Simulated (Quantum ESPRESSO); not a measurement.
# Germanium: electronic free energy of the static lattice less the lowest against volume, fitted and tested on a withheld row

System: Germanium, 2 Ge in the cell, space group Fd-3m. From the study “Germanium (Fd-3m): a mode Grüneisen parameter, worked out”.

Method: DFT LDA, scalar-relativistic, plane waves, PseudoDojo norm-conserving pseudopotentials (Quantum ESPRESSO 7.5). Settings shared by all rows: cutoff 86 Ry, 8×8×8 k-mesh, fixed occupations, SCF threshold 1.00e-12 Ry.

Each row is one run; the cell is scaled evenly and the fractional positions agree within 0.0002.

The table, with one value held back (times on 4 MPI ranks of Arm Neoverse V2, shared host):

```csv
volume (Å³/atom),electronic free energy of the static lattice less the lowest (meV/atom),time
20.858,20.32,15 s
21.523,4.79,16 s
22.189,0.00,16 s
22.855,?,15 s
23.52,16.12,16 s
```

Choose a law, fit it, and give the withheld electronic free energy of the static lattice less the lowest (volume = 22.855 Å³/atom).

**Law.** Energy against volume follows the Birch–Murnaghan form, which is a polynomial in the Eulerian strain: second order (which fixes B′ at 4), a parabola in t = (V/22.189)^(−2/3) − 1. In symbols, E = c0 + c1 t + c2 t², with electronic free energy of the static lattice less the lowest in meV/atom.

**Fit.** Least squares on 4 rows gives c0 = -0.050568, c1 = 6.569 and c2 = 11323.4.

| volume (Å³/atom) | t | computed | fit | computed − fit |
| --- | --- | --- | --- | --- |
| 20.858 | 0.042102 | 20.32 | 20.297 | 0.023 |
| 21.523 | 0.020524 | 4.79 | 4.854 | -0.064 |
| 22.189 | 0 | 0.00 | -0.051 | 0.051 |
| 23.52 | -0.038092 | 16.12 | 16.129 | -0.009 |

The slope vanishes at t = -2.90e-4, so the minimum lies at V = 22.189 × (1 + t)^(−3/2) = 22.2 Å³/atom. There B = V d²E/dV² = (4/9)(1 + t)² (d²E/dt²) / V = 72.6 GPa.

**Prediction.** At volume = 22.855 Å³/atom, t = -0.019522, so the law predicts 4.137 meV/atom. The computed value is 4.26 meV/atom, 0.123 above the prediction. The row lies between fitted rows, so this is an interpolation.

[Host names and launcher messages were left out of these logs when they were recorded.]

[Logs are printed without paths, hosts, clocks, repeated set-up lines and the standing remarks that a program may print on its own settings, such as how far it seeks lower states.]

[Hosts, paths, dates, database ids (printed as entryN), source tags and the programs' standing remarks are cut or masked in the printed files.]
